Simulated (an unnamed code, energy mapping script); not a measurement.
**EuZn2As2: exchange couplings from total energies**

Aim: the exchange couplings of EuZn2As2 from the energies of a few collinear orders, and the ordering temperature that they give.

Program: the unnamed code. Level of theory: PBE with U = 3.96 eV on Eu f, ortho-atomic projectors; plane waves, U on orthogonalised atomic orbitals unless named otherwise, collinear spin, no spin–orbit coupling. Results are calculated unless marked as measured.

## 1. Starting point

It takes space group P-3m1 (No. 164, trigonal). The conventional cell has a = 4.207 Å, b = 4.207 Å, c = 7.088 Å, α = 90.00°, β = 90.00°, γ = 120.00°. Nearest to Eu lie 6 As at 3.08 Å. Nearest to Zn lie 4 As at 2.53 to 2.59 Å. As has 4 Zn at 2.53 to 2.59 Å and 3 Eu at 3.08 Å nearest. Farther neighbours are not listed.

As a file:

```cif
data_structure
_symmetry_space_group_name_H-M 'P-3m1'
_symmetry_Int_Tables_number 164
_cell_length_a 4.2070
_cell_length_b 4.2070
_cell_length_c 7.0876
_cell_angle_alpha 90.000
_cell_angle_beta 90.000
_cell_angle_gamma 120.000
_cell_volume 108.64
loop_
_atom_site_label
_atom_site_type_symbol
_atom_site_symmetry_multiplicity
_atom_site_Wyckoff_symbol
_atom_site_fract_x
_atom_site_fract_y
_atom_site_fract_z
_atom_site_occupancy
Eu1 Eu 1 a 0.00000 0.00000 0.00000 1
Zn1 Zn 2 d 0.66667 0.33333 0.36751 1
As1 As 2 d 0.66667 0.33333 0.73305 1
```

The cell comes from a database of computed structures, and need not be the one that the compound takes in experiment.

The U corrects the self-interaction that lets semilocal functionals spread d and f electrons too far. Its value here is typed, not computed.

## 2. One set of occupation matrices for all orders

A corrected shell can settle in several orbital fillings. One parallel run, with an occupation width a fifth wider than the orders use, therefore is to supply the occupation matrices. All orders start from them.

input.yaml

```yaml
crystal:
  lattice:
    - [4.207007071, 0.0, 0.0]
    - [-2.103503536, 3.643374997, 0.0]
    - [0.0, 0.0, 7.087597453]
  atoms:
    - { symbol: Eu, position: [0.0, 0.0, 0.0], spin: 7.0 }
    - { symbol: Zn, position: [0.666666667, 0.333333333, 0.36750673] }
    - { symbol: Zn, position: [0.333333333, 0.666666667, 0.63249327] }
    - { symbol: As, position: [0.666666667, 0.333333333, 0.73305313] }
    - { symbol: As, position: [0.333333333, 0.666666667, 0.26694687] }
magnetization:
  spin_polarized: true
kpoints:
  mp_grid: { grid: [9, 9, 5] }
hamiltonian:
  xc: pbe
  hubbard:
    sites: [{ species: Eu, l: f, u_eff: 3.96 }]
    projectors: ortho-atomic
scf:
  occupations: { method: fermi_dirac, width: 0.12 }
output:
  eigenvalues: true
```

The run is started by

```bash
$ dft run input.yaml --threads 4 --pin off --max-ram 8192MiB --backend cpu --events-out ev --progress --plain --runs-dir out
```

Numbers of over 12 decimals in the logs are rounded to 6 here.

What it wrote:

```text
Engine: dft, aarch64-unknown-linux-gnu
Pseudopotentials: kind: paw
Pseudopotential: Eu, paw, valence charge 17, recommended cutoff 420 eV (normal), Eu.paw
Pseudopotential: Zn, paw, valence charge 12, recommended cutoff 420 eV (normal), Zn.paw
Pseudopotential: As, paw, valence charge 15, recommended cutoff 420 eV (normal), As.paw
Functional definition: PBE
  parameter kappa = 0.804
  parameter beta = 0.066725
  exchange = pbe_x(kappa = kappa, mu = beta*pi^2/3)
  correlation = pbe_c(beta = beta)
Crystal: 5 atoms, lattice volume = 108.637 Å³
Basis set: ecut = 420 eV, 2081 PW (Γ)
Bands: 49, of which v1, the nominal top of the filled ones, is band 36 counted from 1 (35 counted from 0)
Symmetry: 12 space group operations
Space group: P-3m1 (ITA 164), of the structure as read, at distance tolerance 4.8e-5 Å
Magnetic group: BNS 164.85 (UNI 1315), of the structure as read, at distance tolerance 4.8e-5 Å
k-points: 50 of 405
Non-local potential: Eu, projectors of the file, l = 0: 3, l = 1: 2, l = 2: 2, l = 3: 3
Non-local potential: Zn, projectors of the file, l = 0: 2, l = 1: 2, l = 2: 3, l = 3: 1
Non-local potential: As, projectors of the file, l = 0: 2, l = 1: 2, l = 2: 3, l = 3: 1
PAW form: soft (Blöchl's): semilocal exchange-correlation on the pseudo side does not see the compensation charge
PAW one-centre angular grid: Eu, 590 points (default); XC on 64 Gauss nodes
PAW one-centre angular grid: Zn, 590 points (default); XC on 64 Gauss nodes
PAW one-centre angular grid: As, 590 points (default); XC on 64 Gauss nodes
Initial density: superposition of atomic densities (chi_scale 0.1, normalization cell, long waves kept (reshape's long-wave potential 0.12 eV rms))
Initial wavefunctions: pseudopotential atomic-orbital guess
Functional: x = pbe(κ = 0.804, μ = 0.219515), c = pbe(β = 0.066725)
SCF iter   1: F=—  HF=-25118.857197 eV  |F-HF|=—  |Δ(HF+E_count)|=         —  Δρ=3.73e-2 (↑3.73e-2 ↓2.58e-2)  dr2=2.31e0  dr2_m=4.82e-1  M=6.950 μB ∫|m|=7.070 μB  β_m=0.30  ethr=3.10e-3  ⟨swp⟩=6.0  Hψ=19780  notcnv=0  defer=42
preconditioner: auto → Kerker (q_TF=auto, 2.542 Å⁻¹)  [metal: Δε(μ)=0.044 eV  Ē_g=11.624 eV  σ=0.120 eV  W_gap=0.09  n_scr=34 (ndim 8)  ℏωp=24.9 eV  f_vac=0.011  D(μ)=0.56/eV (n_scr^D=2)]
spin=Collinear: Kerker preconditioning applied to the charge; magnetization (m = ρ↑ − ρ↓) channel mixes plain (no charge-response kernel on spin).
SCF iter   2: F=—  HF=-25118.922193 eV  |F-HF|=—  |Δ(HF+E_count)|=   6.50e-2  Δρ=3.21e-2 (↑3.21e-2 ↓1.83e-2)  dr2=1.89e0  dr2_m=2.89e-1  M=6.994 μB ∫|m|=7.162 μB  β_m=0.65  ethr=3.10e-3  ⟨swp⟩=3.0  Hψ=7384  notcnv=0
[...]
SCF iter   5: F=—  HF=-25119.989687 eV  |F-HF|=—  |Δ(HF+E_count)|=   2.64e-5  Δρ=3.63e-5 (↑3.63e-5 ↓1.87e-5)  dr2=7.64e-6  dr2_m=1.89e-7  M=6.989 μB ∫|m|=7.176 μB  β_m=0.73  ethr=1.95e-7  ⟨swp⟩=2.0  Hψ=5443  notcnv=0
SCF iter   6: F=—  HF=-25119.989686 eV  |F-HF|=—  |Δ(HF+E_count)|=   1.06e-6  Δρ=1.06e-5 (↑9.03e-6 ↓1.06e-5)  dr2=1.24e-6  dr2_m=4.88e-9  M=6.989 μB ∫|m|=7.176 μB  β_m=0.72  ethr=1.08e-8  ⟨swp⟩=2.6  Hψ=8437  notcnv=0
SCF iter   7: F=—  HF=-25119.989685 eV  |F-HF|=—  |Δ(HF+E_count)|=   3.59e-7  Δρ=9.49e-6 (↑9.49e-6 ↓5.15e-6)  dr2=3.87e-7  dr2_m=2.08e-8  M=6.989 μB ∫|m|=7.176 μB  β_m=0.86  ethr=1.74e-9  ⟨swp⟩=2.0  Hψ=8010  notcnv=0
SCF iter   8: F=—  HF=-25119.989686 eV  |F-HF|=—  |Δ(HF+E_count)|=   6.90e-8  Δρ=5.33e-6 (↑5.33e-6 ↓4.05e-6)  dr2=1.21e-7  dr2_m=2.82e-9  M=6.989 μB ∫|m|=7.176 μB  β_m=0.80  ethr=5.45e-10  ⟨swp⟩=2.2  Hψ=8420  notcnv=0
SCF iter   9: F=-25119.989685 eV  HF=-25119.989686 eV  |F-HF|=5.65e-8  |Δ(HF+E_count)|=   2.82e-8  Δρ=4.41e-6 (↑4.41e-6 ↓4.33e-6)  dr2=5.04e-8  dr2_m=7.44e-10  M=6.989 μB ∫|m|=7.176 μB  ethr=1.41e-10  ⟨swp⟩=4.2  Hψ=14050  notcnv=0
SCF 1 converged in 9 iterations: F = -25119.989685 eV  dr2 = 5.04e-8
[...]
SCF converged after 18 iterations (9 of them in the search for the orbital order of the open f shells)
Magnetization: 6.9894 μB (38.9947 up, 32.0053 down)
Absolute magnetization: 7.1752 μB (∫|ρ↑−ρ↓|, with the PAW one-centre terms)
Spin contamination: 0.0278 ħ² per cell (⟨S²⟩ above its minimum at these occupations)
Per-site moments (μB) at R_I (Å): [(6.872447, 1.270028), (-0.00474441, 1.044172), (-0.00474441, 1.044172), (-0.026865, 1.044172), (-0.026865, 1.044172)]
Free energy (F): -25119.989685 eV
Harris-Foulkes:  -25119.989686 eV  (|F-HF|=5.65e-8)
Internal energy: -25119.976109 eV  (E = F + TS)
E sigma→0 (E₀):  -25119.982897 eV
Entropy (-TS):   -0.013577 eV (-2.715 meV/atom)
Fermi energy:    10.728062 eV
--- Per-component energies (eV) ---
  E_band       = -373.647370
  E_kinetic    = 822.019558
  E_local      = -8777.294523  (includes V_loc(G=0)·N_el)
  E_nonlocal   = 363.415950
  E_hartree    = 4126.314370
  E_xc         = -611.599736
  E_vxc        = -467.531909  (∫ρ·V_xc dr)
  E_hubbard    = 0.165809  (on-site DFT+U / exact-exchange correction)
  E_vhub       = -13.417484  (the Hubbard potential's part of the band-sum identity)
  E_paw        = -13715.649799  (= ΣΔE_a)
  E_vpaw       = -553.453735  (= ΣTr[D̂ρ^β])
  E_aug_tail   = -0.000645  (compensation charges beyond the density's cutoff)
  E_ewald      = -7327.347093
  E_smearing   = -0.013577  (= −TS)
  E_closure    = -0.000000  (closes the sum)
  Σ components = -25119.989685   (vs F -25119.989685, Δ=0.00e0)
--- Band table (eV; the first three rows and the last of 100) ---
  k-point 0 ↑: bands = [... 32 lower, 9.4769, 9.5614, 9.5614, 9.6388, 10.6404, 10.8403, 10.8403, 11.1179, ... 9 higher]
  k-point 1 ↑: bands = [... 32 lower, 9.4645, 9.5629, 9.5629, 9.6388, 9.9621, 10.6058, 10.6058, 10.8476, ... 9 higher]
  k-point 2 ↑: bands = [... 32 lower, 9.4476, 9.5651, 9.5651, 9.6388, 9.6624, 10.2375, 10.2375, 10.7272, ... 9 higher]
  k-point 49 ↓: bands = [... 32 lower, 12.7337, 12.7337, 14.6723, 15.1058, 15.1058, 15.2883, 16.4113, 16.4113, ... 9 higher]
Occupation matrices written to <dir>
```

It took 27 s on 4 threads of Arm Neoverse V1, shared host; peak memory 0.75 GiB.

Numbers from this step:

| Item | Value |
| --- | --- |
| final state | ferromagnetic |
| electrons in the corrected shells | 6.944 e |
| largest moment | 6.872 μB |

## 3. Run 1 (parallel; cell A, 10 atoms)

The parallel order is the zero of energy for this cell and mesh.

input.yaml

```yaml
crystal:
  lattice:
    - [-4.207007071, 0.0, 0.0]
    - [0.0, 0.0, -7.087597453]
    - [1.0e-09, -7.286749994, 0.0]
  atoms:
    - { symbol: Eu, position: [0.5, 0.0, 0.5], spin: 7.0 }
    - { symbol: Eu, position: [0.0, 0.0, 0.0], spin: 7.0 }
    - { symbol: Zn, position: [0.0, 0.63249327, 0.333333334] }
    - { symbol: Zn, position: [0.499999999, 0.63249327, 0.833333334] }
    - { symbol: Zn, position: [0.500000001, 0.36750673, 0.166666666] }
    - { symbol: Zn, position: [0.0, 0.36750673, 0.666666666] }
    - { symbol: As, position: [0.0, 0.26694687, 0.333333334] }
    - { symbol: As, position: [0.499999999, 0.26694687, 0.833333334] }
    - { symbol: As, position: [0.500000001, 0.73305313, 0.166666666] }
    - { symbol: As, position: [0.0, 0.73305313, 0.666666666] }
magnetization:
  spin_polarized: true
kpoints:
  mp_grid: { grid: [8, 5, 5] }
hamiltonian:
  xc: pbe
  hubbard:
    sites:
      - { species: Eu, l: f, u_eff: 3.96 }
      - { site: 0, l: f, u_eff: 3.96, starting_ns: [{ spin: up, occupation_matrix: eu1_major }, { spin: down, occupation_matrix: eu1_minor }] }
      - { site: 1, l: f, u_eff: 3.96, starting_ns: [{ spin: up, occupation_matrix: eu1_major }, { spin: down, occupation_matrix: eu1_minor }] }
    projectors: ortho-atomic
    occupation_matrices:
      eu1_major:
        matrix:
          - [0.993, 0.0, 0.0, 0.0, 0.0, 0.0, 0.002]
          - [0.0, 0.989, 0.0, 0.0, -0.004, 0.0, 0.0]
          - [0.0, 0.0, 0.989, -0.004, 0.0, 0.0, 0.0]
          - [0.0, 0.0, -0.004, 0.989, 0.0, 0.0, 0.0]
          - [0.0, -0.004, 0.0, 0.0, 0.989, 0.0, 0.0]
          - [0.0, 0.0, 0.0, 0.0, 0.0, 0.993, 0.0]
          - [0.002, 0.0, 0.0, 0.0, 0.0, 0.0, 0.988]
      eu1_minor:
        matrix:
          - [0.002, 0.0, 0.0, 0.0, 0.0, 0.0, -0.001]
          - [0.0, 0.002, 0.0, 0.0, 0.0, 0.0, 0.0]
          - [0.0, 0.0, 0.002, 0.0, 0.0, 0.0, 0.0]
          - [0.0, 0.0, 0.0, 0.003, 0.0, 0.0, 0.0]
          - [0.0, 0.0, 0.0, 0.0, 0.003, 0.0, 0.0]
          - [0.0, 0.0, 0.0, 0.0, 0.0, 0.001, 0.0]
          - [-0.001, 0.0, 0.0, 0.0, 0.0, 0.0, 0.002]
scf:
  occupations: { method: fermi_dirac, width: 0.1 }
output:
  eigenvalues: true
```

What it wrote:

```text
[...]
Crystal: 10 atoms, lattice volume = 217.273 Å³
Basis set: ecut = 420 eV, 4205 PW (Γ)
Bands: 94, of which v1, the nominal top of the filled ones, is band 71 counted from 1 (70 counted from 0)
Symmetry: 8 space group operations
[...]
k-points: 65 of 200
[...]
Starting moments: Σ|m| = 14 μB on 2 of 10 sites
[...]
SCF iter   1: F=—  HF=-50238.856056 eV  |F-HF|=—  |Δ(HF+E_count)|=         —  Δρ=1.99e-1 (↑1.99e-1 ↓1.49e-1)  dr2=1.69e1  dr2_m=5.93e1  M=14.033 μB ∫|m|=15.226 μB  β_m=1.00  ethr=3.10e-3  ⟨swp⟩=6.0  Hψ=47996  notcnv=0  defer=6
[...]
SCF iter   2: F=—  HF=-50225.747234 eV  |F-HF|=—  |Δ(HF+E_count)|=    1.31e1  Δρ=3.90e-2 (↑3.90e-2 ↓1.90e-2)  dr2=7.04e0  dr2_m=1.19e0  M=14.001 μB ∫|m|=14.703 μB  β_m=1.00  ethr=3.10e-3  ⟨swp⟩=3.4  Hψ=31312  notcnv=0  defer=1134
[...]
spin=Collinear: Resta preconditioning applied to the charge; magnetization (m = ρ↑ − ρ↓) channel mixes plain (no charge-response kernel on spin).
SCF iter   3: F=—  HF=-50229.647720 eV  |F-HF|=—  |Δ(HF+E_count)|=    3.90e0  Δρ=8.60e-3 (↑8.60e-3 ↓7.20e-3)  dr2=1.43e0  dr2_m=7.41e-3  M=13.995 μB ∫|m|=14.468 μB  β_m=1.00  ethr=3.10e-3  ⟨swp⟩=3.5  Hψ=24273  notcnv=0  defer=1132
[...]
SCF iter  11: F=—  HF=-50239.944426 eV  |F-HF|=—  |Δ(HF+E_count)|=   3.05e-2  Δρ=2.49e-4 (↑2.49e-4 ↓1.80e-4)  dr2=2.11e-5  dr2_m=8.66e-5  M=13.979 μB ∫|m|=14.353 μB  β_m=0.30  ethr=5.37e-7  ⟨swp⟩=2.1  Hψ=20358  notcnv=0  defer=1112
[...]
spin-set hold released at iteration 11 (settled: charge residual and site-moment steps within their bounds): the magnetisation degrees of freedom join the quasi-Newton model from the next iteration; the mixer history was flushed
SCF iter  12: F=—  HF=-50239.960200 eV  |F-HF|=—  |Δ(HF+E_count)|=   1.58e-2  Δρ=2.16e-4 (↑1.68e-4 ↓2.16e-4)  dr2=2.75e-5  dr2_m=7.02e-5  M=13.979 μB ∫|m|=14.353 μB  β_m=0.65  ethr=1.48e-8  ⟨swp⟩=3.5  Hψ=28549  notcnv=0  defer=1112
[...]
SCF iter  17: F=-50239.976368 eV  HF=-50239.976368 eV  |F-HF|=4.43e-8  |Δ(HF+E_count)|=   4.86e-7  Δρ=2.12e-6 (↑2.02e-6 ↓2.12e-6)  dr2=5.36e-8  dr2_m=1.22e-9  M=13.979 μB ∫|m|=14.351 μB  ethr=7.04e-11  ⟨swp⟩=11.6  Hψ=62347  notcnv=0
SCF 1 converged in 17 iterations: F = -50239.976368 eV  dr2 = 5.36e-8
[...]
SCF converged after 17 iterations
Magnetization: 13.9793 μB (77.9896 up, 64.0104 down)
Absolute magnetization: 14.3497 μB (∫|ρ↑−ρ↓|, with the PAW one-centre terms)
[...]
Per-site moments (μB) at R_I (Å): [(6.873330, 1.270028), (6.873330, 1.270028), (-0.00483849, 1.044172), (-0.00483849, 1.044172), (-0.00483849, 1.044172), (-0.00483849, 1.044172), (-0.026631, 1.044172), (-0.026631, 1.044172), (-0.026631, 1.044172), (-0.026631, 1.044172)]
Free energy (F): -50239.976368 eV
[...]
Internal energy: -50239.961934 eV  (E = F + TS)
E sigma→0 (E₀):  -50239.969151 eV
Entropy (-TS):   -0.014434 eV (-1.443 meV/atom)
Fermi energy:    10.735272 eV
[...]
--- Specified on-site occupations, and those of the state reported ---
  electrons in the specified blocks: 13.8900 specified, 13.8908 found
  site 0 (l=f) ↓: largest change of an orbital's occupation 0.0007; electrons 0.0150 specified, 0.0143 found; spectral distance 0.0011
[...]
site 1 (l=f) ↑: largest change of an orbital's occupation 0.0007; electrons 6.9300 specified, 6.9311 found; spectral distance 0.0006
[...]
--- Band table (eV; the first three rows and the last of 130) ---
  k-point 0 ↑: bands = [... 67 lower, 9.5582, 9.5694, 9.5694, 9.5937, 9.5989, 9.6470, 9.6615, 9.7610, ... 19 higher]
  k-point 1 ↑: bands = [... 67 lower, 9.5628, 9.5734, 9.5806, 9.6013, 9.6111, 9.6544, 9.6853, 9.7697, ... 19 higher]
  k-point 2 ↑: bands = [... 67 lower, 9.5677, 9.5708, 9.5752, 9.6261, 9.6583, 9.6725, 9.7134, 9.8044, ... 19 higher]
  k-point 64 ↓: bands = [... 67 lower, 12.8777, 13.0827, 13.0827, 13.8570, 13.8570, 15.2225, 15.2225, 15.4819, ... 19 higher]
Occupation matrices written to <dir>
```

Elapsed: 89 s, on 4 threads; peak memory 2.4 GiB.

Spin moment in the sphere by atom:

```tsv
atom	spin moment in the sphere (μB)
Eu1	6.87
Eu2	6.87
Zn3	0.00
Zn4	0.00
Zn5	0.00
Zn6	0.00
As7	-0.03
As8	-0.03
As9	-0.03
As10	-0.03
```

The run ends ferromagnetic.

## 4. Run 2 (compensated +−; cell A, 10 atoms)

This order reverses 4 of the 6 neighbours at 4.21 Å and 0 of the 2 neighbours at 7.09 Å, counted for an average magnetic atom.

Changes to input.yaml since step 3:

```diff
@@ -7,3 +7,3 @@
     - { symbol: Eu, position: [0.5, 0.0, 0.5], spin: 7.0 }
-    - { symbol: Eu, position: [0.0, 0.0, 0.0], spin: 7.0 }
+    - { symbol: Eu, position: [0.0, 0.0, 0.0], spin: -7.0 }
     - { symbol: Zn, position: [0.0, 0.63249327, 0.333333334] }
@@ -26,3 +26,3 @@
       - { site: 0, l: f, u_eff: 3.96, starting_ns: [{ spin: up, occupation_matrix: eu1_major }, { spin: down, occupation_matrix: eu1_minor }] }
-      - { site: 1, l: f, u_eff: 3.96, starting_ns: [{ spin: up, occupation_matrix: eu1_major }, { spin: down, occupation_matrix: eu1_minor }] }
+      - { site: 1, l: f, u_eff: 3.96, starting_ns: [{ spin: up, occupation_matrix: eu1_minor }, { spin: down, occupation_matrix: eu1_major }] }
     projectors: ortho-atomic
```

What it wrote:

```text
[...]
Crystal: 10 atoms, lattice volume = 217.273 Å³
Basis set: ecut = 420 eV, 4205 PW (Γ)
Bands: 94, of which v1, the nominal top of the filled ones, is band 71 counted from 1 (70 counted from 0)
Symmetry: 4 space group operations
[...]
k-points: 65 of 200
[...]
Starting moments: Σ|m| = 14 μB on 2 of 10 sites
Starting magnetic order: antiferromagnet; a translation exchanges its spin sublattices: spin-degenerate at every k-point
[...]
SCF iter   1: F=—  HF=-50238.984234 eV  |F-HF|=—  |Δ(HF+E_count)|=         —  Δρ=1.76e-1 (↑1.76e-1 ↓1.76e-1)  dr2=1.71e1  dr2_m=5.94e1  M=0.000 μB ∫|m|=14.916 μB  β_m=1.00  ethr=3.10e-3  ⟨swp⟩=6.0  Hψ=24549  notcnv=0  defer=8
[...]
SCF iter   5: F=—  HF=-50237.194487 eV  |F-HF|=—  |Δ(HF+E_count)|=    4.65e0  Δρ=3.22e-3 (↑3.22e-3 ↓3.22e-3)  dr2=5.57e-2  dr2_m=9.93e-3  M=0.000 μB ∫|m|=14.268 μB  β_m=0.30  ethr=6.07e-5  ⟨swp⟩=3.0  Hψ=12677  notcnv=0  defer=649
[...]
spin-set hold released at iteration 5 (site moments contracting): the magnetisation degrees of freedom join the quasi-Newton model from the next iteration; the mixer history was flushed
SCF iter   6: F=—  HF=-50238.495637 eV  |F-HF|=—  |Δ(HF+E_count)|=    1.30e0  Δρ=3.48e-3 (↑3.48e-3 ↓3.48e-3)  dr2=2.62e-2  dr2_m=1.97e-2  M=0.000 μB ∫|m|=14.248 μB  β_m=0.60  ethr=3.92e-5  ⟨swp⟩=2.8  Hψ=12157  notcnv=0  defer=649
[...]
SCF iter  14: F=-50239.963011 eV  HF=-50239.963011 eV  |F-HF|=6.23e-8  |Δ(HF+E_count)|=   5.50e-8  Δρ=2.64e-6 (↑2.64e-6 ↓2.64e-6)  dr2=5.74e-8  dr2_m=4.95e-9  M=0.000 μB ∫|m|=14.229 μB  ethr=7.04e-11  ⟨swp⟩=14.4  Hψ=31452  notcnv=0
SCF 1 converged in 14 iterations: F = -50239.963011 eV  dr2 = 5.74e-8
[...]
SCF converged after 14 iterations
Magnetization: 0.0000 μB (71.0000 up, 71.0000 down)
Absolute magnetization: 14.2325 μB (∫|ρ↑−ρ↓|, with the PAW one-centre terms)
[...]
Per-site moments (μB) at R_I (Å): [(6.872364, 1.270028), (-6.872364, 1.270028), (0.00206036, 1.044172), (-0.00206036, 1.044172), (-0.00206036, 1.044172), (0.00206036, 1.044172), (-0.00435855, 1.044172), (0.00435855, 1.044172), (0.00435855, 1.044172), (-0.00435855, 1.044172)]
Free energy (F): -50239.963011 eV
[...]
Internal energy: -50239.950048 eV  (E = F + TS)
E sigma→0 (E₀):  -50239.956530 eV
Entropy (-TS):   -0.012963 eV (-1.296 meV/atom)
Fermi energy:    10.722839 eV
[...]
--- Specified on-site occupations, and those of the state reported ---
  electrons in the specified blocks: 13.8900 specified, 13.8976 found
[...]
--- Band table (eV; the first three rows and the last of 130) ---
  k-point 0 ↑: bands = [... 67 lower, 9.6855, 10.6074, 10.6487, 10.6574, 10.9060, 10.9678, 11.2949, 12.3800, ... 19 higher]
  k-point 1 ↑: bands = [... 67 lower, 9.6983, 9.9130, 10.4151, 10.4189, 11.0772, 11.5013, 11.8491, 12.6863, ... 19 higher]
  k-point 2 ↑: bands = [... 67 lower, 9.7043, 9.7072, 10.0493, 10.0670, 11.3623, 11.8369, 12.3072, 12.8601, ... 19 higher]
  k-point 64 ↓: bands = [... 67 lower, 9.6720, 9.6837, 9.7728, 9.8536, 11.7371, 11.7561, 12.7389, 12.7881, ... 19 higher]
Occupation matrices written to <dir>
```

Elapsed: 39 s, on 4 threads; peak memory 2.2 GiB.

Spin moment in the sphere by atom:

```tsv
atom	spin moment in the sphere (μB)
Eu1	6.87
Eu2	-6.87
Zn3	0.00
Zn4	0.00
Zn5	0.00
Zn6	0.00
As7	0.00
As8	0.00
As9	0.00
As10	0.00
```

The run ends antiferromagnetic, 6.31 meV a magnetic atom above the parallel order of its cell (energies taken at zero occupation width, not the printed F).

(Part 1 of 2 ends here.)

[Logs and program files are shortened in this print: banners, set-up blocks, solver, clock and traceback lines can be left out without a mark of their own.]

[Logs are printed without paths, hosts, clocks, repeated set-up lines and the standing remarks that a program may print on its own settings, such as how far it seeks lower states.]

[Hosts, paths, dates, database ids (printed as entryN), source tags and the programs' standing remarks are cut or masked in the printed files.]

[Where a cell is said to come from a database of computed structures, the database is the Materials Project.]
